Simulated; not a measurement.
# Meshes and cutoff for the phonons of AgI (Fm-3m), part 3 of 4

Aim: how dense must the meshes and how high the cutoff be for the phonons of AgI (Fm-3m)?

DFT LDA, scalar-relativistic, plane waves, PAW; PAW set soft_1.

So far, highest frequency on the path or at a solved wavevector (cm⁻¹): 119 in steps 3, 4 and 6. The relaxed cell has a = 5.900 Å (conventional setting).

## (9) Another k mesh, k-mesh 6×6×6, q mesh 2×2×2

The k mesh is changed to 6×6×6 on a small fixed q mesh, to find the coarsest that serves.

Input file input.yaml:

```yaml
crystal:
  lattice:
    - [0.0, 2.9498348938, 2.9498348938]
    - [2.9498348938, 0.0, 2.9498348938]
    - [2.9498348938, 2.9498348938, 0.0]
  atoms:
    - { symbol: Ag, position: [0.0, 0.0, 0.0] }
    - { symbol: I, position: [0.5, 0.5, 0.5] }
kpoints:
  mp_grid: { grid: [6, 6, 6] }
hamiltonian:
  xc: lda
  pseudopotentials: { kind: paw, paw: { folder: soft_1 }, xc_functional: pbe }
scf:
  occupations: { method: gaussian, width: 0.01 }
output:
  eigenvalues: true
phonons:
  method: dfpt
  qmesh: [2, 2, 2]
  temperatures: { t_max: 1000, t_step: 50 }
  qpath:
    path:
      - [[0.0, 0.0, 0.0], [0.5, 0.0, 0.5], [0.625, 0.25, 0.625]]
      - [[0.375, 0.375, 0.75], [0.0, 0.0, 0.0], [0.5, 0.5, 0.5], [0.5, 0.25, 0.75], [0.5, 0.0, 0.5]]
    npoints: 10
```

The run is started by

```
> dft run input.yaml --threads 4 --pin off --max-ram 10240MiB --backend cpu --events-out ev --progress --plain --runs-dir out
```

Numbers of over 12 decimals in the logs are rounded to 6 here.

The program printed:

```text
[...]
Crystal: 2 atoms, lattice volume = 51.336 Å³
Basis set: ecut = 420 eV, 965 PW (Γ), exchange–correlation on 60×60×60 points (8 copies of the dense FFT grid, shifted against one another)
Bands: 22, of which v1, the nominal top of the filled ones, is band 18 counted from 1 (17 counted from 0)
Symmetry: 48 space group operations
k-points: 16 of 216
[...]
SCF iter   1: F=—  HF=-14815.004883 eV  |F-HF|=—  |Δ(HF+E_count)|=         —  Δρ=4.84e-2  dr2=1.91e0  ethr=3.10e-3  ⟨swp⟩=5.9  Hψ=1699  notcnv=0
[...]
SCF iter   9: F=-14814.358692 eV  HF=-14814.358692 eV  |F-HF|=3.64e-12  |Δ(HF+E_count)|=  1.64e-11  Δρ=3.46e-8  dr2=5.20e-13  ethr=1.00e-12  ⟨swp⟩=6.9  Hψ=1899  notcnv=0
SCF 1 converged in 9 iterations: F = -14814.358692 eV  dr2 = 5.20e-13
[...]
SCF iter   7: F=-14814.358692 eV  HF=-14814.358692 eV  |F-HF|=9.09e-12  |Δ(HF+E_count)|=  9.09e-12  Δρ=1.24e-7  dr2=9.11e-12  ethr=1.00e-12  ⟨swp⟩=2.2  Hψ=998  notcnv=0
SCF 2 converged in 7 iterations: F = -14814.358692 eV  dr2 = 9.11e-12
k-points: 30 of 216 (irreducible under 8 space group operations, time reversal used)
[...]
SCF iter   4: F=-14814.358692 eV  HF=-14814.358692 eV  |F-HF|=6.37e-11  |Δ(HF+E_count)|=  2.18e-11  Δρ=3.94e-7  dr2=9.12e-11  ethr=1.00e-12  ⟨swp⟩=7.9  Hψ=2469  notcnv=0
SCF 3 converged in 4 iterations: F = -14814.358692 eV  dr2 = 9.12e-11
[...]
Bands: 19, of which v1, the nominal top of the filled ones, is band 18 counted from 1 (17 counted from 0)
k-points: 28 of 216 (irreducible under 12 space group operations)
[...]
Eigensolver: Dense (28 Hₖ)
SCF iter   1: F=—  HF=-14814.355842 eV  |F-HF|=—  |Δ(HF+E_count)|=         —  Δρ=3.00e-4  dr2=3.27e-5  ethr=1.00e-1
[...]
SCF iter   4: F=-14814.355836 eV  HF=-14814.355836 eV  |F-HF|=7.86e-9  |Δ(HF+E_count)|=   1.89e-7  Δρ=4.20e-6  dr2=8.45e-9  ethr=6.83e-10
SCF 1 converged in 4 iterations: F = -14814.355836 eV  dr2 = 8.45e-9
[...]
SCF converged after 9 iterations
Free energy (F): -14814.358692 eV
[...]
Internal energy: -14814.358692 eV  (E = F + TS)
E sigma→0 (E₀):  -14814.358692 eV
Fermi energy:    11.055382 eV
[...]
--- Band table (eV; the first three rows and the last of 16) ---
  k-point 0: bands = [... 14 lower, 7.2276, 9.3206, 9.3206, 9.3206, 11.8622, 19.0932, 19.0932, 19.0932]
  k-point 1: bands = [... 14 lower, 7.2912, 8.2296, 9.8032, 9.8032, 13.3067, 17.4121, 18.2705, 18.2705]
  k-point 2: bands = [... 14 lower, 7.4336, 7.8752, 10.5943, 10.5943, 14.1198, 16.6363, 16.6363, 17.0198]
  k-point 15: bands = [... 14 lower, 7.7612, 7.7901, 8.0103, 8.4955, 13.0416, 16.9627, 18.0064, 19.0000]
[...]
ASR residual: 1.449e-5 → 0.000e0 eV/Å²; symmetrization residual: 2.481e-5 eV/Å²
  ASR residual per site (eV/Å²): 1.45e-5 5.35e-6
  Γ frequencies (cm⁻¹): 0.00 0.00 0.00 73.86 73.86 73.86
[...]
ε∞ (high-frequency dielectric tensor):
        8.754994     0.000000     0.000000
        0.000000     8.754994     0.000000
        0.000000     0.000000     8.754994
[...]
Born effective charges Z* (e; rows j = field, columns β = displacement):
    site 0:
         1.65723   -0.00000   -0.00000
        -0.00000    1.65723   -0.00000
         0.00000   -0.00000    1.65723
    site 1:
        -1.65723    0.00000    0.00000
         0.00000   -1.65723    0.00000
        -0.00000    0.00000   -1.65723
  Z* charge neutrality: 1.188e-3 e pre-enforcement
[...]
optical modes at Γ without the LO–TO term, one row a degenerate level:
      ω (cm⁻¹)  modes    IR ((D/Å)²/amu)
         73.86      3             3.2601
  optical modes at Γ + LO–TO along q̂ = [1.0000, 0.0000, 0.0000]:
      ω (cm⁻¹)  modes    IR ((D/Å)²/amu)
         73.86      2             2.1734
        103.02      1             1.0867
  optical modes at Γ + LO–TO along q̂ = [0.0000, 1.0000, 0.0000]:
      ω (cm⁻¹)  modes    IR ((D/Å)²/amu)
         73.86      2             2.1734
        103.02      1             1.0867
  optical modes at Γ + LO–TO along q̂ = [0.0000, 0.0000, 1.0000]:
      ω (cm⁻¹)  modes    IR ((D/Å)²/amu)
         73.86      2             2.1734
        103.02      1             1.0867
--- Phonons (arbitrary-q DFPT): 3 irreducible q on the 2×2×2 mesh ---
[...]
interpolated dispersion: 63 rows × 6 modes
[...]
```

Elapsed: 25 s, on 4 threads of Arm Neoverse V1, shared host; peak memory 0.52 GiB; 91 s of CPU time.

The run finished; it serves as a test, and its numbers are not taken as the result.

## (10) Another k mesh, k-mesh 8×8×8, q mesh 2×2×2

The k mesh is changed to 8×8×8 on a small fixed q mesh, to find the coarsest that serves.

Changes to input.yaml since step 9:

```diff
@@ -9,3 +9,3 @@
 kpoints:
-  mp_grid: { grid: [6, 6, 6] }
+  mp_grid: { grid: [8, 8, 8] }
 hamiltonian:
```

The program printed:

```text
[...]
Crystal: 2 atoms, lattice volume = 51.336 Å³
Basis set: ecut = 420 eV, 965 PW (Γ), exchange–correlation on 60×60×60 points (8 copies of the dense FFT grid, shifted against one another)
Bands: 22, of which v1, the nominal top of the filled ones, is band 18 counted from 1 (17 counted from 0)
Symmetry: 48 space group operations
k-points: 29 of 512
[...]
optical modes at Γ + LO–TO along q̂ = [0.0000, 1.0000, 0.0000]:
      ω (cm⁻¹)  modes    IR ((D/Å)²/amu)
         74.32      2             2.1723
        103.34      1             1.0862
  optical modes at Γ + LO–TO along q̂ = [0.0000, 0.0000, 1.0000]:
      ω (cm⁻¹)  modes    IR ((D/Å)²/amu)
         74.32      2             2.1723
        103.34      1             1.0862
--- Phonons (arbitrary-q DFPT): 3 irreducible q on the 2×2×2 mesh ---
[...]
interpolated dispersion: 63 rows × 6 modes
[...]
[key lines of the parts left out:]
SCF converged after 9 iterations
Free energy (F): -14814.363713 eV
Fermi energy:    11.054249 eV
```

The job ended after 44 s (4 threads; peak memory 0.7 GiB; 2.8 min of CPU time).

Frequencies (cm⁻¹) solved at each irreducible wavevector; negative means imaginary. Frequencies by wavevector, by row:

| q in reciprocal lattice units | star | mode 1 | mode 2 | mode 3 | mode 4 | mode 5 | mode 6 |
| --- | --- | --- | --- | --- | --- | --- | --- |
| 0 0 0 | 1 | 0 | 0 | 0 | 74.3 | 74.3 | 74.3 |
| 0 0 -0.5 | 4 | -43.2 | -43.2 | 67.8 | 67.8 | 94.2 | 116.5 |
| 0 -0.5 -0.5 | 3 | 32.3 | 32.3 | 48.6 | 96.5 | 96.5 | 118.7 |

The highest optical mode at the zone centre (no LO-TO term) is 74.3 cm⁻¹, -0.1 cm⁻¹ against the base run.

## (11) Another k mesh, q mesh 2×2×2

The k mesh is changed to 12×12×12 on a small fixed q mesh, to find the coarsest that serves.

Changes to input.yaml since step 10:

```diff
@@ -9,3 +9,3 @@
 kpoints:
-  mp_grid: { grid: [8, 8, 8] }
+  mp_grid: { grid: [12, 12, 12] }
 hamiltonian:
```

The program printed:

```text
[...]
Crystal: 2 atoms, lattice volume = 51.336 Å³
Basis set: ecut = 420 eV, 965 PW (Γ), exchange–correlation on 60×60×60 points (8 copies of the dense FFT grid, shifted against one another)
Bands: 22, of which v1, the nominal top of the filled ones, is band 18 counted from 1 (17 counted from 0)
Symmetry: 48 space group operations
k-points: 72 of 1728
[...]
optical modes at Γ + LO–TO along q̂ = [0.0000, 1.0000, 0.0000]:
      ω (cm⁻¹)  modes    IR ((D/Å)²/amu)
         74.41      2             2.1718
        103.40      1             1.0859
  optical modes at Γ + LO–TO along q̂ = [0.0000, 0.0000, 1.0000]:
      ω (cm⁻¹)  modes    IR ((D/Å)²/amu)
         74.41      2             2.1718
        103.40      1             1.0859
--- Phonons (arbitrary-q DFPT): 3 irreducible q on the 2×2×2 mesh ---
[...]
interpolated dispersion: 63 rows × 6 modes
[...]
[key lines of the parts left out:]
SCF converged after 9 iterations
Free energy (F): -14814.364352 eV
Fermi energy:    11.054027 eV
```

Wall time 1.9 min (4 threads); peak memory 1.4 GiB.

Frequencies (cm⁻¹) solved at each irreducible wavevector; negative means imaginary. Frequencies by wavevector, by row:

| q in reciprocal lattice units | star | mode 1 | mode 2 | mode 3 | mode 4 | mode 5 | mode 6 |
| --- | --- | --- | --- | --- | --- | --- | --- |
| 0 0 0 | 1 | 0 | 0 | 0 | 74.4 | 74.4 | 74.4 |
| 0 0 -0.5 | 4 | -26 | -26 | 67.8 | 67.8 | 94.2 | 116.5 |
| 0 -0.5 -0.5 | 3 | 32.4 | 32.4 | 48.8 | 96.7 | 96.7 | 118.7 |

The highest optical mode at the zone centre (no LO-TO term) is 74.4 cm⁻¹, +0.0 cm⁻¹ against the base run.

## (12) Another k mesh, k-mesh 18×18×18, q mesh 2×2×2

The k mesh is changed to 18×18×18 on a small fixed q mesh, to find the coarsest that serves.

Changes to input.yaml since step 11:

```diff
@@ -9,3 +9,3 @@
 kpoints:
-  mp_grid: { grid: [12, 12, 12] }
+  mp_grid: { grid: [18, 18, 18] }
 hamiltonian:
```

The program printed:

```text
[...]
Crystal: 2 atoms, lattice volume = 51.336 Å³
Basis set: ecut = 420 eV, 965 PW (Γ), exchange–correlation on 60×60×60 points (8 copies of the dense FFT grid, shifted against one another)
Bands: 22, of which v1, the nominal top of the filled ones, is band 18 counted from 1 (17 counted from 0)
Symmetry: 48 space group operations
k-points: 195 of 5832
[...]
optical modes at Γ + LO–TO along q̂ = [0.0000, 1.0000, 0.0000]:
      ω (cm⁻¹)  modes    IR ((D/Å)²/amu)
         74.42      2             2.1741
        103.43      1             1.0871
  optical modes at Γ + LO–TO along q̂ = [0.0000, 0.0000, 1.0000]:
      ω (cm⁻¹)  modes    IR ((D/Å)²/amu)
         74.42      2             2.1741
        103.43      1             1.0871
--- Phonons (arbitrary-q DFPT): 3 irreducible q on the 2×2×2 mesh ---
[...]
interpolated dispersion: 63 rows × 6 modes
[...]
[key lines of the parts left out:]
SCF converged after 9 iterations
Free energy (F): -14814.364362 eV
Fermi energy:    11.054020 eV
```

It took 4.5 min on 4 threads; peak memory 3.8 GiB.

Frequencies (cm⁻¹) solved at each irreducible wavevector; negative means imaginary. Frequencies by wavevector, by row:

| q in reciprocal lattice units | star | mode 1 | mode 2 | mode 3 | mode 4 | mode 5 | mode 6 |
| --- | --- | --- | --- | --- | --- | --- | --- |
| 0 0 0 | 1 | 0 | 0 | 0 | 74.4 | 74.4 | 74.4 |
| 0 0 -0.5 | 4 | -22 | -22 | 67.8 | 67.8 | 94.2 | 116.5 |
| 0 -0.5 -0.5 | 3 | 32.4 | 32.4 | 48.8 | 96.7 | 96.7 | 118.8 |

The highest optical mode at the zone centre (no LO-TO term) is 74.4 cm⁻¹, +0.0 cm⁻¹ against the base run.

## (13) Comparing the runs

Times are for 4 threads of Arm Neoverse V1, shared host. The runs compared:

| no. | k-mesh | lowest mode on the q mesh (acoustic modes at Γ apart) (cm⁻¹) | highest frequency on the path or at a solved wavevector (cm⁻¹) | time | memory (GiB) |
| --- | --- | --- | --- | --- | --- |
| 1 | 8×8×8 | -43.18 | 118.7 | 44 s | 0.70 |
| 2 | 12×12×12 | -26.03 | 118.7 | 1.9 min | 1.4 |
| 3 | 18×18×18 | -21.98 | 118.8 | 4.5 min | 3.8 |

The runs together. Table of phonon density of states by wavenumber; read off at these points; values in 1/cm⁻¹/cell:

| wavenumber (cm⁻¹) | 8×8×8 | 12×12×12 | 18×18×18 |
| --- | --- | --- | --- |
| -40.0 | 0.00674 | - | - |
| -35.0 | 0.0124 | - | - |
| -30.0 | 0.0178 | - | - |
| -25.0 | 0.0217 | 0.0015 | - |
| -20.0 | 0.0184 | 0.00677 | 0.00228 |
| -15.0 | 0.0167 | 0.00659 | 0.00566 |
| -10.0 | 0.0167 | 0.00642 | 0.00413 |
| -5.0 | 0.0203 | 0.00645 | 0.00415 |
| 0.0 | 0.0137 | 0.00738 | 0.00494 |
| 5.0 | 0.0127 | 0.0127 | 0.00909 |
| 10.0 | 0.0154 | 0.033 | 0.0254 |
| 15.0 | 0.0196 | 0.0309 | 0.0394 |
| 20.0 | 0.0247 | 0.0360 | 0.0395 |
| 25.0 | 0.0328 | 0.0429 | 0.0459 |
| 30.0 | 0.0494 | 0.0619 | 0.0652 |
| 31.0 | 0.0531 | 0.0673 | 0.0714 |
| 35.0 | 0.0401 | 0.0535 | 0.0566 |
| 40.0 | 0.0366 | 0.0453 | 0.0470 |
| 45.0 | 0.0332 | 0.0442 | 0.0459 |
| 50.0 | 0.0162 | 0.0157 | 0.0166 |
| 55.0 | 0.0211 | 0.0201 | 0.0199 |
| 60.0 | 0.0503 | 0.0450 | 0.0442 |
| 63.0 | 0.0901 | 0.0873 | 0.0866 |
| 65.0 | 0.0768 | 0.0794 | 0.0797 |
| 70.0 | 0.0653 | 0.0683 | 0.0687 |
| 75.0 | 0.0776 | 0.0754 | 0.0728 |
| 80.0 | 0.0690 | 0.0706 | 0.0709 |
| 85.0 | 0.0552 | 0.0598 | 0.0604 |
| 90.0 | 0.0761 | 0.0711 | 0.0698 |
| 91.0 | 0.0925 | 0.0852 | 0.0829 |
| 95.0 | 0.0519 | 0.0539 | 0.0544 |
| 100.0 | 0.0511 | 0.0539 | 0.0542 |
| 105.0 | 0.0604 | 0.0561 | 0.0562 |
| 109.0 | 0.0857 | 0.0876 | 0.0878 |
| 110.0 | 0.0820 | 0.0870 | 0.0877 |
| 115.0 | 0.0314 | 0.0335 | 0.0339 |

The runs together, line Ag. Partial phonon density of states, Ag against wavenumber; read off at these points; values in 1/cm⁻¹/cell:

| wavenumber (cm⁻¹) | 8×8×8 | 12×12×12 | 18×18×18 |
| --- | --- | --- | --- |
| -45.0 | 0 | - | - |
| -40.0 | 1.1e-4 | - | - |
| -35.0 | 3.5e-4 | 0 | - |
| -30.0 | 0.00103 | 0 | 0 |
| -25.0 | 0.00172 | 3.4e-5 | 0 |
| -20.0 | 0.00237 | 2.5e-4 | 4.6e-5 |
| -15.0 | 0.00346 | 4.4e-4 | 2.3e-4 |
| -10.0 | 0.00379 | 4.7e-4 | 3.4e-4 |
| -5.0 | 0.00485 | 2.1e-4 | 3.8e-4 |
| 0.0 | 0.00171 | 7.1e-4 | 2.1e-4 |
| 5.0 | 0.00238 | 0.00289 | 0.00166 |
| 10.0 | 0.00544 | 0.00764 | 0.00642 |
| 15.0 | 0.00620 | 0.00815 | 0.00857 |
| 20.0 | 0.00815 | 0.00913 | 0.00967 |
| 25.0 | 0.0135 | 0.0137 | 0.0144 |
| 30.0 | 0.0222 | 0.0262 | 0.0267 |
| 31.8 | 0.0245 | 0.0290 | 0.0309 |
| 33.0 | 0.0233 | 0.0292 | 0.0309 |
| 35.0 | 0.0203 | 0.0265 | 0.0276 |
| 40.0 | 0.0187 | 0.0233 | 0.0236 |
| 45.0 | 0.0174 | 0.0233 | 0.0243 |
| 50.0 | 0.0132 | 0.0161 | 0.0169 |
| 55.0 | 0.0158 | 0.0147 | 0.0147 |
| 60.0 | 0.0432 | 0.0400 | 0.0393 |
| 65.0 | 0.0683 | 0.0656 | 0.0649 |
| 70.0 | 0.0558 | 0.0536 | 0.0530 |
| 75.0 | 0.0495 | 0.0468 | 0.0463 |
| 80.0 | 0.0472 | 0.0465 | 0.0463 |
| 85.0 | 0.0425 | 0.0429 | 0.0430 |
| 90.0 | 0.0485 | 0.0448 | 0.0442 |
| 91.0 | 0.0502 | 0.0471 | 0.0466 |
| 95.0 | 0.0295 | 0.0313 | 0.0316 |
| 100.0 | 0.0173 | 0.0184 | 0.0185 |
| 105.0 | 0.0155 | 0.0155 | 0.0155 |
| 110.0 | 0.0136 | 0.0143 | 0.0143 |
| 115.0 | 0.00420 | 0.00470 | 0.00475 |
| 120.0 | 2.7e-4 | 3.5e-4 | 3.6e-4 |
| 125.0 | 0 | 0 | 0 |

## (14) Another cutoff, cutoff 170 eV, q mesh 2×2×2

The cutoff is set to 170 eV on a small fixed q mesh.

Changes to input.yaml since step 12:

```diff
@@ -9,3 +9,3 @@
 kpoints:
-  mp_grid: { grid: [18, 18, 18] }
+  mp_grid: { grid: [12, 12, 12] }
 hamiltonian:
@@ -26 +26,3 @@
     npoints: 10
+basis:
+  ecutwfc: 170
```

The program printed:

```text
Warning: basis.ecutwfc = 170 eV is below the records' recommended 420 eV, and the density's cutoff is lower with it unless basis.ecutrho_ratio is high enough to keep the records' density cutoff: compare with a run at a higher cutoff
[...]
Crystal: 2 atoms, lattice volume = 51.336 Å³
Basis set: ecut = 170 eV, 259 PW (Γ), exchange–correlation on 36×36×36 points (8 copies of the dense FFT grid, shifted against one another)
Bands: 22, of which v1, the nominal top of the filled ones, is band 18 counted from 1 (17 counted from 0)
Symmetry: 48 space group operations
k-points: 72 of 1728
[...]
SCF iter   1: F=—  HF=-14781.549288 eV  |F-HF|=—  |Δ(HF+E_count)|=         —  Δρ=1.60e-1  dr2=8.45e0  ethr=3.10e-3  ⟨swp⟩=5.2  Hψ=6377  notcnv=0
[...]
SCF iter  10: F=-14776.013903 eV  HF=-14776.013903 eV  |F-HF|=0.00e0  |Δ(HF+E_count)|=  3.46e-11  Δρ=3.20e-8  dr2=2.61e-13  ethr=1.00e-12  ⟨swp⟩=5.1  Hψ=6362  notcnv=0
SCF 1 converged in 10 iterations: F = -14776.013903 eV  dr2 = 2.61e-13
[...]
SCF iter   2: F=-14776.013903 eV  HF=-14776.013903 eV  |F-HF|=0.00e0  |Δ(HF+E_count)|=  9.28e-11  Δρ=7.48e-8  dr2=2.53e-12  ethr=1.00e-12  ⟨swp⟩=5.1  Hψ=5571  notcnv=0
SCF 2 converged in 2 iterations: F = -14776.013903 eV  dr2 = 2.53e-12
k-points: 163 of 1728 (irreducible under 8 space group operations, time reversal used)
[...]
SCF iter   2: F=-14776.013903 eV  HF=-14776.013903 eV  |F-HF|=1.82e-12  |Δ(HF+E_count)|=  3.77e-10  Δρ=7.41e-8  dr2=3.06e-12  ethr=1.00e-12  ⟨swp⟩=7.1  Hψ=13661  notcnv=0
SCF 3 converged in 2 iterations: F = -14776.013903 eV  dr2 = 3.06e-12
[...]
SCF converged after 10 iterations
Free energy (F): -14776.013903 eV
[...]
Internal energy: -14776.013903 eV  (E = F + TS)
E sigma→0 (E₀):  -14776.013903 eV
Fermi energy:    10.764104 eV
[...]
--- Band table (eV; the first three rows and the last of 72) ---
  k-point 0: bands = [... 14 lower, 6.2647, 9.4372, 9.4372, 9.4372, 11.4731, 19.4629, 19.4629, 19.4629]
  k-point 1: bands = [... 14 lower, 5.9192, 8.9045, 9.5003, 9.5003, 12.0385, 18.5577, 19.3485, 19.3485]
  k-point 2: bands = [... 14 lower, 5.8616, 8.1837, 9.6243, 9.6243, 13.0311, 17.6635, 18.6055, 18.6055]
  k-point 71: bands = [... 14 lower, 6.7010, 7.3794, 7.3794, 8.0065, 13.9497, 16.9239, 18.1616, 18.1616]
[...]
ASR residual: 3.999e-5 → 0.000e0 eV/Å²; symmetrization residual: 4.565e-5 eV/Å²
  ASR residual per site (eV/Å²): 7.45e-6 4.00e-5
  Γ frequencies (cm⁻¹): 0.00 0.00 0.00 135.00 135.00 135.00
[...]
ε∞ (high-frequency dielectric tensor):
        8.232969    -0.000000     0.000000
        0.000000     8.232969     0.000000
       -0.000000    -0.000000     8.232969
[...]
Born effective charges Z* (e; rows j = field, columns β = displacement):
    site 0:
         1.59007   -0.00000    0.00000
         0.00000    1.59007    0.00000
         0.00000   -0.00000    1.59007
    site 1:
        -1.59007    0.00000   -0.00000
        -0.00000   -1.59007   -0.00000
         0.00000    0.00000   -1.59007
  Z* charge neutrality: 1.950e-5 e pre-enforcement
[...]
optical modes at Γ without the LO–TO term, one row a degenerate level:
      ω (cm⁻¹)  modes    IR ((D/Å)²/amu)
        135.00      3             3.0012
  optical modes at Γ + LO–TO along q̂ = [1.0000, 0.0000, 0.0000]:
      ω (cm⁻¹)  modes    IR ((D/Å)²/amu)
        135.00      2             2.0008
        152.56      1             1.0004
  optical modes at Γ + LO–TO along q̂ = [0.0000, 1.0000, 0.0000]:
      ω (cm⁻¹)  modes    IR ((D/Å)²/amu)
        135.00      2             2.0008
        152.56      1             1.0004
  optical modes at Γ + LO–TO along q̂ = [0.0000, 0.0000, 1.0000]:
      ω (cm⁻¹)  modes    IR ((D/Å)²/amu)
        135.00      2             2.0008
        152.56      1             1.0004
--- Phonons (arbitrary-q DFPT): 3 irreducible q on the 2×2×2 mesh ---
[...]
interpolated dispersion: 63 rows × 6 modes
[...]
```

It took 34 s on 4 threads; peak memory 0.82 GiB; 1.9 min of CPU time.

The run finished; it serves as a test, and its numbers are not taken as the result.

(Continued in part 4 of 4.)

[Logs are printed without paths, hosts, clocks, repeated set-up lines and the standing remarks that a program may print on its own settings, such as how far it seeks lower states.]

[Hosts, paths, dates, database ids (printed as entryN), source tags and the programs' standing remarks are cut or masked in the printed files.]
